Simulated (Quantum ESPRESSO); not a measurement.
# PbI2 (P-3m1): phonons by level of theory, part 4 of 5

Aim: how far do the phonons of PbI2 (P-3m1) hang on the functional and the potentials?

Quantum ESPRESSO 7.5; DFT LDA, scalar-relativistic, plane waves, PseudoDojo norm-conserving pseudopotentials.

So far. Step 12 (Linear response at Γ, PBE, PseudoDojo NC): The acoustic modes at Γ come out as far as 1.1 cm⁻¹ from zero, where they should vanish, a small numerical error; the Born charges miss their sum rule by 0.023 e, which is fair. Step 13 (Zone-centre analysis, PBE, PseudoDojo NC): With PBE and PseudoDojo NC the highest optical mode lies at 108 cm⁻¹, -7.1 % from the first level, in a cell 25.2 % larger.

**14. Check by a frozen phonon, PBE, PseudoDojo NC**

Level of this step: DFT PBE, scalar-relativistic, plane waves, PseudoDojo norm-conserving pseudopotentials (Quantum ESPRESSO).

The atoms are moved along one mode, by 0.015 Å at most in any Cartesian component, and the restoring forces give its frequency without the response code: a check of the response kernel of this functional.

Input file frozen.in:

```
&control
   calculation = 'scf'
   prefix = 'x'
   outdir = './tmp'
   pseudo_dir = './pseudo'
   tprnfor = .true.
/
&system
   ibrav = 0
   nat = 3
   ntyp = 2
   ecutwfc = 70.0
   occupations = 'fixed'
   nbnd = 16
/
&electrons
   conv_thr = 1.0d-11
   mixing_beta = 0.7
   electron_maxstep = 100
/
ATOMIC_SPECIES
 Pb    207.2000  Pb.upf
 I     126.9045  I.upf
CELL_PARAMETERS angstrom
     4.672865785    0.000000000    0.000000000
    -2.336432893    4.046820478    0.000000000
     0.000000000    0.000000000    7.769625064
ATOMIC_POSITIONS crystal
 Pb     0.000000000   0.000000000   0.001930595
 I      0.333333333   0.666666667   0.237697084
 I      0.666666667   0.333333333   0.759150499
K_POINTS automatic
 6 6 4 0 0 0
```

Command:

```console
> OMP_NUM_THREADS=1 mpirun -n 4 pw.x -nk 4 -in frozen.in > frozen.out
```

What it wrote:

```text
[banners, grids, parts of the stress and lines that vanish by symmetry left out]
[banner, memory and clock lines left out]
Program PWSCF v.7.5

     Message from routine setup:
     using ibrav=0 with symmetry is DISCOURAGED, use correct ibrav instead

     G-vector sticks info

     bravais-lattice index     =            0
     lattice parameter (alat)  =       8.8304  a.u.
     unit-cell volume          =     991.5027 (a.u.)^3
     number of atoms/cell      =            3
     number of atomic types    =            2
     number of electrons       =        28.00
     number of Kohn-Sham states=           16
     kinetic-energy cutoff     =      70.0000  Ry
     charge density cutoff     =     280.0000  Ry
     scf convergence threshold =      1.0E-11
     mixing beta               =       0.7000
     number of iterations used =            8  plain     mixing
     Exchange-correlation= PBE
                           (   1   4   3   4   0   0   0)

     celldm(1)=   8.830437  celldm(2)=   0.000000  celldm(3)=   0.000000
     celldm(4)=   0.000000  celldm(5)=   0.000000  celldm(6)=   0.000000

     crystal axes: (cart. coord. in units of alat)
               a(1) = (   1.000000   0.000000   0.000000 )
               a(2) = (  -0.500000   0.866025   0.000000 )
               a(3) = (   0.000000   0.000000   1.662711 )

     reciprocal axes: (cart. coord. in units 2 pi/alat)
               b(1) = (  1.000000  0.577350 -0.000000 )
               b(2) = (  0.000000  1.154701  0.000000 )
               b(3) = (  0.000000 -0.000000  0.601427 )

     PseudoPot. # 1 for Pb read from file:
     ./pseudo/Pb.upf
     Pseudo is Norm-conserving + core correction, Zval = 14.0
     Using radial grid of 1678 points,  6 beta functions with:
                l(1) =   0
                l(2) =   0
                l(3) =   1
                l(4) =   1
                l(5) =   2
                l(6) =   2

     PseudoPot. # 2 for I  read from file:
     ./pseudo/I.upf
     Pseudo is Norm-conserving + core correction, Zval =  7.0
     Using radial grid of 1188 points,  8 beta functions with:
                l(1) =   0
                l(2) =   0
                l(3) =   1
                l(4) =   1
                l(5) =   2
                l(6) =   2
                l(7) =   3
                l(8) =   3

     atomic species   valence    mass     pseudopotential
     Pb               14.00   207.20000     Pb( 1.00)
     I                 7.00   126.90450     I ( 1.00)

      6 Sym. Ops. (no inversion) found

   Cartesian axes

     site n.     atom                  positions (alat units)
         1        Pb     tau(   1) = (   0.0000000   0.0000000   0.0032100  )
         2        I      tau(   2) = (  -0.0000000   0.5773503   0.3952215  )
         3        I      tau(   3) = (   0.5000000   0.2886751   1.2622478  )

     number of k points=    24
                       cart. coord. in units 2pi/alat
        k(    1) = (   0.0000000   0.0000000   0.0000000), wk =   0.0138889
        k(    2) = (   0.0000000   0.0000000   0.1503569), wk =   0.0277778
        k(    3) = (   0.0000000   0.0000000  -0.3007137), wk =   0.0138889
        [... further k-points left out ...]

     Dense  grid:    78601 G-vectors     FFT dimensions: (  48,  48,  80)

     Initial potential from superposition of free atoms

     starting charge      27.9977, renormalised to      28.0000
     Starting wfcs are   17 randomized atomic wfcs

     per-process dynamical memory:    70.9 Mb

     Self-consistent Calculation

     iteration #  1     ecut=    70.00 Ry     beta= 0.70
     Davidson diagonalization with overlap
     ethr =  1.00E-02,  avg # of iterations =  2.1

     Threshold (ethr) on eigenvalues was too large:
     Diagonalizing with lowered threshold

     Davidson diagonalization with overlap
     ethr =  2.90E-04,  avg # of iterations =  3.5

     total energy              =    -192.63477265 Ry
     estimated scf accuracy    <       0.07000460 Ry

     iteration #  2     ecut=    70.00 Ry     beta= 0.70
     Davidson diagonalization with overlap
     ethr =  2.50E-04,  avg # of iterations =  3.4

     total energy              =    -192.64539041 Ry
     estimated scf accuracy    <       0.09785732 Ry

     iteration #  3     ecut=    70.00 Ry     beta= 0.70
     Davidson diagonalization with overlap
     ethr =  2.50E-04,  avg # of iterations =  2.3

     total energy              =    -192.66598090 Ry
     estimated scf accuracy    <       0.00163640 Ry

     iteration #  4     ecut=    70.00 Ry     beta= 0.70
     Davidson diagonalization with overlap
     ethr =  5.84E-06,  avg # of iterations =  3.9

     total energy              =    -192.66644382 Ry
     estimated scf accuracy    <       0.00019389 Ry

     iteration #  5     ecut=    70.00 Ry     beta= 0.70
     Davidson diagonalization with overlap
     ethr =  6.92E-07,  avg # of iterations =  3.1

     total energy              =    -192.66647970 Ry
     estimated scf accuracy    <       0.00005403 Ry

     iteration #  6     ecut=    70.00 Ry     beta= 0.70
     Davidson diagonalization with overlap
     ethr =  1.93E-07,  avg # of iterations =  2.2

     total energy              =    -192.66649146 Ry
     estimated scf accuracy    <       0.00000219 Ry

     iteration #  7     ecut=    70.00 Ry     beta= 0.70
     Davidson diagonalization with overlap
     ethr =  7.82E-09,  avg # of iterations =  4.0

     total energy              =    -192.66649241 Ry
     estimated scf accuracy    <       0.00000025 Ry

     iteration #  8     ecut=    70.00 Ry     beta= 0.70
     Davidson diagonalization with overlap
     ethr =  8.95E-10,  avg # of iterations =  3.3

     total energy              =    -192.66649252 Ry
     estimated scf accuracy    <       0.00000002 Ry

     iteration #  9     ecut=    70.00 Ry     beta= 0.70
     Davidson diagonalization with overlap
     ethr =  5.42E-11,  avg # of iterations =  4.5

     total energy              =    -192.66649252 Ry
     estimated scf accuracy    <          3.2E-09 Ry

     iteration # 10     ecut=    70.00 Ry     beta= 0.70
     Davidson diagonalization with overlap
     ethr =  1.14E-11,  avg # of iterations =  3.1

     total energy              =    -192.66649253 Ry
     estimated scf accuracy    <          2.1E-10 Ry

     iteration # 11     ecut=    70.00 Ry     beta= 0.70
     Davidson diagonalization with overlap
     ethr =  7.36E-13,  avg # of iterations =  4.6

     total energy              =    -192.66649253 Ry
     estimated scf accuracy    <          1.7E-11 Ry

     iteration # 12     ecut=    70.00 Ry     beta= 0.70
     Davidson diagonalization with overlap
     ethr =  1.00E-13,  avg # of iterations =  3.8

     End of self-consistent calculation

          k = 0.0000 0.0000 0.0000 (  9801 PWs)   bands (ev):

   -13.7150 -13.7150 -13.7105 -13.7023 -13.7023  -9.4644  -8.9253  -4.3783
     1.4159   1.4159   1.5007   1.5844   1.6407   1.6407   4.7389   5.6274

          k = 0.0000 0.0000 0.1504 (  9813 PWs)   bands (ev):

   -13.7150 -13.7150 -13.7105 -13.7023 -13.7023  -9.4461  -8.9508  -4.3533
     1.1679   1.4004   1.4004   1.6616   1.6616   1.9149   4.6697   5.5990

     [... levels at further k-points left out ...]

     highest occupied, lowest unoccupied level (ev):     2.1718    4.6026

!    total energy              =    -192.66649253 Ry
     estimated scf accuracy    <          2.6E-12 Ry

     The total energy is the sum of the following terms:
     one-electron contribution =     -97.67120278 Ry
     hartree contribution      =      60.28538117 Ry
     xc contribution           =     -55.81737380 Ry
     ewald contribution        =     -99.46329712 Ry

     convergence has been achieved in  12 iterations

     Forces acting on atoms (cartesian axes, Ry/au):

     atom    1 type  1   force =     0.00000000    0.00000000   -0.00516289
     atom    2 type  2   force =     0.00000000   -0.00000000    0.00261679
     atom    3 type  2   force =     0.00000000    0.00000000    0.00254610

     Total force =     0.006323     Total SCF correction =     0.000006

     XML data file, charge density, pseudopotentials, collected wavefunctions
```

The job ended after 15 s (4 MPI ranks of Intel Xeon 6975P-C (Granite Rapids), shared host; 60 s of CPU time).

Read from the output:

| Property | Result |
| --- | --- |
| gap on the k-mesh | 2.431 eV |
| frequency from the forces | 107.8 cm⁻¹ |
| frequency from linear response | 107.8 cm⁻¹ |

The forces give 107.8 cm⁻¹ against 107.8 cm⁻¹ from linear response after the sum rule.

**15. Check by a frozen phonon, PBE, PseudoDojo NC**

The atoms are moved along one mode, by 0.015 Å at most in any Cartesian component, and the restoring forces give its frequency without the response code: a check of the response kernel of this functional.

Edit frozen.in of step 14 so:

```diff
@@ -28,5 +28,5 @@
 ATOMIC_POSITIONS crystal
- Pb     0.000000000   0.000000000   0.001930595
- I      0.333333333   0.666666667   0.237697084
- I      0.666666667   0.333333333   0.759150499
+ Pb     0.001708657   0.003706614   0.000000000
+ I      0.331938062   0.663640381   0.239273293
+ I      0.665271395   0.330307047   0.760726707
 K_POINTS automatic
```

What it wrote:

```text
[banners, grids, parts of the stress and lines that vanish by symmetry left out]
[banner, memory and clock lines left out]
Program PWSCF v.7.5

[...]
kinetic-energy cutoff     =      70.0000  Ry
     charge density cutoff     =     280.0000  Ry
     scf convergence threshold =      1.0E-11
[...]
Exchange-correlation= PBE
                           (   1   4   3   4   0   0   0)
[...]
number of k points=    76
[...]
End of self-consistent calculation
[...]
highest occupied, lowest unoccupied level (ev):     2.1721    4.6030
!    total energy              =    -192.66659200 Ry
[...]
convergence has been achieved in  11 iterations
[...]
atom    1 type  1   force =     0.00005836   -0.00129752   -0.00000158
     atom    2 type  2   force =    -0.00002685    0.00067459    0.00004457
     atom    3 type  2   force =    -0.00003151    0.00062294   -0.00004299
     Total force =     0.001592     Total SCF correction =     0.000005

     XML data file, charge density, pseudopotentials, collected wavefunctions
```

Wall time 39 s (4 MPI ranks).

Read from the output:

* frequency from the forces: 54 cm⁻¹
* frequency from linear response: 54 cm⁻¹

The forces give 54.0 cm⁻¹ against 54.0 cm⁻¹ from linear response after the sum rule.

**16. Modes along a direction of q (0 0 1)**

Input file dynmat.in:

```
&input
   fildyn = 'g.dyn'
   asr = 'crystal'
   fileig = 'dynmat.eig'
   q(1) = 0.0
   q(2) = 0.0
   q(3) = 1.0
/
```

Command:

```console
> dynmat.x -in dynmat.in > dynmat.out
```

What it wrote:

```text
[banners, grids, parts of the stress and lines that vanish by symmetry left out]
[banner, memory and clock lines left out]
Program DYNMAT v.7.5

     Reading Dynamical Matrix from file g.dyn
     ...Force constants read
     ...epsilon and Z* read
     Acoustic Sum Rule: || Z*(ASR) - Z*(orig)|| =    1.908848E-02
     Acoustic Sum Rule: ||dyn(ASR) - dyn(orig)||=    6.368938E-05

     Polarizability (A^3 units)
     multiply by 0.425301 for Clausius-Mossotti correction
        56.179371    0.000000    0.000000
         0.000000   56.179371    0.000000
         0.000000    0.000000   29.832858

     IR activities are in (D/A)^2/amu units

# mode   [cm-1]    [THz]      IR
    1     -0.00   -0.0000    0.0000
    2     -0.00   -0.0000    0.0000
[...]
8     83.78    2.5118    0.0000
    9    114.81    3.4420    0.3829

[end of the log left out, with the tail of the file of modes that dynmat.x writes under the same name]
```

Run time: 0.62 s. Hardware: 1 thread.

This step gave:

- highest mode moved by the LO-TO term: 114.8 cm⁻¹

Zone-centre frequencies as printed; negative means imaginary. Modes:

```tsv
mode	frequency (cm⁻¹)
1	0
2	0
3	0
4	54.01
5	54.01
6	70.12
7	70.12
8	83.78
9	114.8
```

The field moves one mode, from 108 to 115 cm⁻¹; the others stay.

**17. Relaxation, PBEsol, PseudoDojo NC**

The potential files change with the level, under the same file names as before.

This step: DFT PBEsol, scalar-relativistic, plane waves, PseudoDojo norm-conserving pseudopotentials (Quantum ESPRESSO 7.5).

Input file relax.in:

```
&control
   calculation = 'vc-relax'
   prefix = 'x'
   outdir = './tmp'
   pseudo_dir = './pseudo'
   tprnfor = .true.
   tstress = .true.
   forc_conv_thr = 2.0d-05
   etot_conv_thr = 1.0d-07
   nstep = 40
/
&system
   ibrav = 0
   nat = 3
   ntyp = 2
   ecutwfc = 84
   occupations = 'fixed'
   nbnd = 16
/
&electrons
   conv_thr = 1.0d-11
   mixing_beta = 0.7
   electron_maxstep = 100
/
&ions
/
&cell
   press_conv_thr = 0.2
/
ATOMIC_SPECIES
 Pb    207.2000  Pb.upf
 I     126.9045  I.upf
CELL_PARAMETERS angstrom
     4.469506211    0.000000000    0.000000000
    -2.234753106    3.870705921    0.000000000
     0.000000000    0.000000000    6.782067621
ATOMIC_POSITIONS crystal
 Pb     0.000000000   0.000000000   0.000000000
 I      0.333333333   0.666666667   0.274801388
 I      0.666666667   0.333333333   0.725198612
K_POINTS automatic
 6 6 4 0 0 0
```

Command:

```console
> OMP_NUM_THREADS=1 mpirun -n 4 pw.x -nk 4 -in relax.in > relax.out
```

What it wrote:

```text
[banners, grids, parts of the stress and lines that vanish by symmetry left out]
[banner, memory and clock lines left out]
Program PWSCF v.7.5

[...]
kinetic-energy cutoff     =      84.0000  Ry
     charge density cutoff     =     336.0000  Ry
     scf convergence threshold =      1.0E-11
[...]
energy convergence thresh.=      1.0E-07
     force convergence thresh. =      2.0E-05
     press convergence thresh. =      2.0E-01
     Exchange-correlation= PBESOL
                           (   1   4  10   8   0   0   0)
[...]
12 Sym. Ops., with inversion, found
[...]
number of k points=    24
[...]
End of self-consistent calculation
[...]
highest occupied, lowest unoccupied level (ev):     4.7614    6.7423
!    total energy              =    -192.47723478 Ry
[...]
convergence has been achieved in  11 iterations
[...]
charge density cutoff     =     336.0000  Ry
     scf convergence threshold =      1.0E-13
[...]
press convergence thresh. =      2.0E-01
     Exchange-correlation= PBESOL
                           (   1   4  10   8   0   0   0)
[...]
12 Sym. Ops., with inversion, found
[...]
number of k points=    24
[...]
End of self-consistent calculation
[...]
highest occupied, lowest unoccupied level (ev):     3.7529    5.9098
!    total energy              =    -192.47910863 Ry
[...]
convergence has been achieved in  13 iterations
[...]
atom    1 type  1   force =     0.00000000    0.00000000    0.00000000
     atom    2 type  2   force =     0.00000000    0.00000000   -0.00000350
     atom    3 type  2   force =    -0.00000000   -0.00000000    0.00000350
     Total force =     0.000005     Total SCF correction =     0.000000
[...]
total   stress  (Ry/bohr**3)                   (kbar)     P=       -0.01
[...]
XML data file, charge density, pseudopotentials, collected wavefunctions
```

Elapsed: 3.2 min, on 4 MPI ranks; 13 min of CPU time.

The steps of the relaxation (22 of 24):

```tsv
step	energy less that of the first step (eV)	largest force (eV/Å)	pressure (GPa)	volume (Å³)
1	0.0000	0.0799	1.23	117.33
2	-0.0053	0.0403	0.99	118.07
3	-0.0098	0.0007	0.75	118.88
4	-0.0143	0.0520	0.42	120.11
5	-0.0168	0.1104	0.03	121.76
6	-0.0175	0.1154	-0.03	122.19
8	-0.0194	0.1055	-0.10	123.04
9	-0.0209	0.0896	-0.11	123.60
10	-0.0226	0.0625	-0.10	124.33
11	-0.0239	0.0190	-0.05	125.32
12	-0.0241	0.0007	-0.02	125.64
13	-0.0242	0.0041	0.00	125.67
14	-0.0242	0.0082	0.01	125.68
15	-0.0243	0.0119	0.03	125.67
16	-0.0245	0.0151	0.04	125.68
17	-0.0246	0.0174	0.06	125.70
19	-0.0250	0.0134	0.06	125.93
20	-0.0251	0.0079	0.04	126.07
21	-0.0251	0.0022	0.01	126.20
22	-0.0251	0.0001	0.00	126.25
23	-0.0251	0.0000	0.00	126.25
24	-0.0255	0.0001	0.00	126.25
```

```tsv
conventional cell, symmetrised	before	after	change
a (Å)	4.470	4.542	+1.6 %
b (Å)	4.470	4.542	+1.6 %
c (Å)	6.782	7.065	+4.2 %
volume (Å³/atom)	39.11	42.08	+7.6 %
```

The atoms that moved most (Å, as changes of fractional coordinates times the final cell):

```tsv
atom	dx	dy	dz	length
I3	0.000	0.000	0.078	0.078
I2	0.000	0.000	-0.078	0.078
```

The relaxed structure:

```
Pb I
1.0
     4.54242    0.00000    0.00000
    -2.27121    3.93385    0.00000
     0.00000    0.00000    7.06515
Pb I
1 2
Cartesian
  0.0000 0.0000 0.0000
  0.0000 2.6226 1.8637
  2.2712 1.3113 5.2015
```

Read from the output:

| Item | Value |
| --- | --- |
| volume per atom | 42.08 Å³ |
| pressure | -0.001333 GPa |
| gap on the k-mesh | 2.157 eV |

The volume changes by +7.6 % from the cell with which this run began.

**18. Ground state, PBEsol, PseudoDojo NC**

Input file scf.in:

```
&control
   calculation = 'scf'
   prefix = 'x'
   outdir = './tmp'
   pseudo_dir = './pseudo'
   tprnfor = .true.
   tstress = .true.
/
&system
   ibrav = 0
   nat = 3
   ntyp = 2
   ecutwfc = 70.0
   occupations = 'fixed'
   nbnd = 16
/
&electrons
   conv_thr = 1.0d-12
   mixing_beta = 0.7
   electron_maxstep = 100
/
ATOMIC_SPECIES
 Pb    207.2000  Pb.upf
 I     126.9045  I.upf
CELL_PARAMETERS angstrom
     4.542423418    0.000000000    0.000000000
    -2.271211709    3.933854074    0.000000000
     0.000000000    0.000000000    7.065146113
ATOMIC_POSITIONS crystal
 Pb     0.000000000   0.000000000   0.000000000
 I      0.333333333   0.666666667   0.263782026
 I      0.666666667   0.333333333   0.736217974
K_POINTS automatic
 6 6 4 0 0 0
```

Command:

```console
> OMP_NUM_THREADS=1 mpirun -n 4 pw.x -nk 4 -in scf.in > scf.out
```

What it wrote:

```text
[banners, grids, parts of the stress and lines that vanish by symmetry left out]
[banner, memory and clock lines left out]
Program PWSCF v.7.5

[...]
kinetic-energy cutoff     =      70.0000  Ry
     charge density cutoff     =     280.0000  Ry
     scf convergence threshold =      1.0E-12
[...]
Exchange-correlation= PBESOL
                           (   1   4  10   8   0   0   0)
[...]
12 Sym. Ops., with inversion, found
[...]
number of k points=    24
[...]
End of self-consistent calculation
[...]
highest occupied, lowest unoccupied level (ev):     3.7529    5.9099
!    total energy              =    -192.47903622 Ry
[...]
convergence has been achieved in  11 iterations
[...]
atom    1 type  1   force =     0.00000000   -0.00000000    0.00000000
     atom    2 type  2   force =     0.00000000    0.00000000    0.00000162
     atom    3 type  2   force =     0.00000000    0.00000000   -0.00000162
     Total force =     0.000002     Total SCF correction =     0.000001
[...]
total   stress  (Ry/bohr**3)                   (kbar)     P=        0.01
[...]
XML data file, charge density, pseudopotentials, collected wavefunctions
```

Elapsed: 11 s, on 4 MPI ranks; 42 s of CPU time.

This step gave:

```
pressure : 6.67e-4 GPa
```

(Continued in part 5 of 5.)

[Host names and launcher messages were left out of these logs when they were recorded.]

[Logs are printed without paths, hosts, clocks, repeated set-up lines and the standing remarks that a program may print on its own settings, such as how far it seeks lower states.]

[Hosts, paths, dates, database ids (printed as entryN), source tags and the programs' standing remarks are cut or masked in the printed files.]
